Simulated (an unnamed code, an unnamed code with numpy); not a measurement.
# Calculated records

```
! title: Band extrema and thermoelectric coefficients of AlN
! method: DFT LDA, scalar-relativistic, plane waves, norm-conserving pseudopotentials
! program: the unnamed code and the unnamed code with numpy post-processing
! settings of one run: cutoff 1142.88 eV, 10×10×10 k-mesh, fixed occupations, PAW set nc
! cost: 6 runs, 8.8 s in all on 4 threads of Arm Neoverse V1, shared host (the runs of this entry)
! notes: Semilocal functionals usually give gaps that are too small, and light masses that are too light along with them. Without spin–orbit coupling the valence top is threefold; the coupling would split off one band and change the heavy-hole masses.
! gap: 4.767 eV, indirect
! valence-band maximum: Γ
! conduction-band minimum: X
! electron masses (mₑ): 0.343, 0.343, 0.59
! electron valleys: 3
! hole masses along [100], from the top branch down (mₑ): 0.903, 0.903, 0.359
! hole masses along [111], from the top branch down (mₑ): 2.07, 2.07, 0.248
! Seebeck coefficient at 300 K, n-type 1e19 cm⁻³ (x, y, z): -282, -282, -282 µV/K
! Seebeck coefficient at 300 K, p-type 1e19 cm⁻³ (x, y, z): 456, 456, 456 µV/K
CELL_PARAMETERS angstrom
0.00000 2.00186 2.00186
2.00186 0.00000 2.00186
2.00186 2.00186 0.00000
ATOMIC_POSITIONS crystal
Al 0.50000 0.50000 0.50000
N 0.00000 0.00000 0.00000
```

[Launcher and loader lines and one remark on files are left out of these logs.]

[Logs are printed without paths, hosts, clocks, repeated set-up lines and the standing remarks that a program may print on its own settings, such as how far it seeks lower states.]

[Hosts, paths, dates, database ids (printed as entryN), source tags and the programs' standing remarks are cut or masked in the printed files.]
